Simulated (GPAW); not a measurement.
An input for GPAW 26.7.0 (NaH (Fm-3m)):

```python
import json
import numpy as np
from gpaw.mpi import world
from gpaw.response.g0w0 import G0W0

gw = G0W0('full.gpw',
    filename='gw',
    kpts=[0, 9, 15],
    bands=(2, 6),
    ecut=125,
    nbands=86,
    integrate_gamma='WS',
    ppa=True)
gw.calculate()
res = {mode: {k: v for k, v in r.items() if k != 'sigma_eskwn'}
       for mode, r in gw.all_results.items()}

if world.rank == 0:
    with open('result.json', 'w') as f:
        json.dump(res, f, default=lambda x: x.tolist())
```

```sh
mpirun -n 4 gpaw python run.py
```

The stored states that it reads are on a 6×6×6 mesh. It takes space group Fm-3m (No. 225, cubic). The conventional cell has a = 4.773 Å, b = 4.773 Å, c = 4.773 Å, α = 90.00°, β = 90.00°, γ = 90.00°. Nearest to Na lie 6 H at 2.39 Å. Nearest to H lie 6 Na at 2.39 Å. Farther neighbours are not listed.

**Question.** Estimate wall time and host memory on 4 MPI ranks of Arm Neoverse V1, shared host.

It took 47 s; on shared hardware allow 23 s to 93 s. Peak host memory was 0.96 GiB.

The screening grows as filled bands × empty bands × pairs of k points, times the square of the screening basis for the matrix.

[Paths, hosts, dates, memory and timing lines, banners, echoed tables and standing remarks are left out of the program output.]

[Logs are printed without paths, hosts, clocks, repeated set-up lines and the standing remarks that a program may print on its own settings, such as how far it seeks lower states.]

[Runs of the session that timed out or met a known fault of the program may be left out.]

[Hosts, paths, dates, database ids (printed as entryN), source tags and the programs' standing remarks are cut or masked in the printed files.]
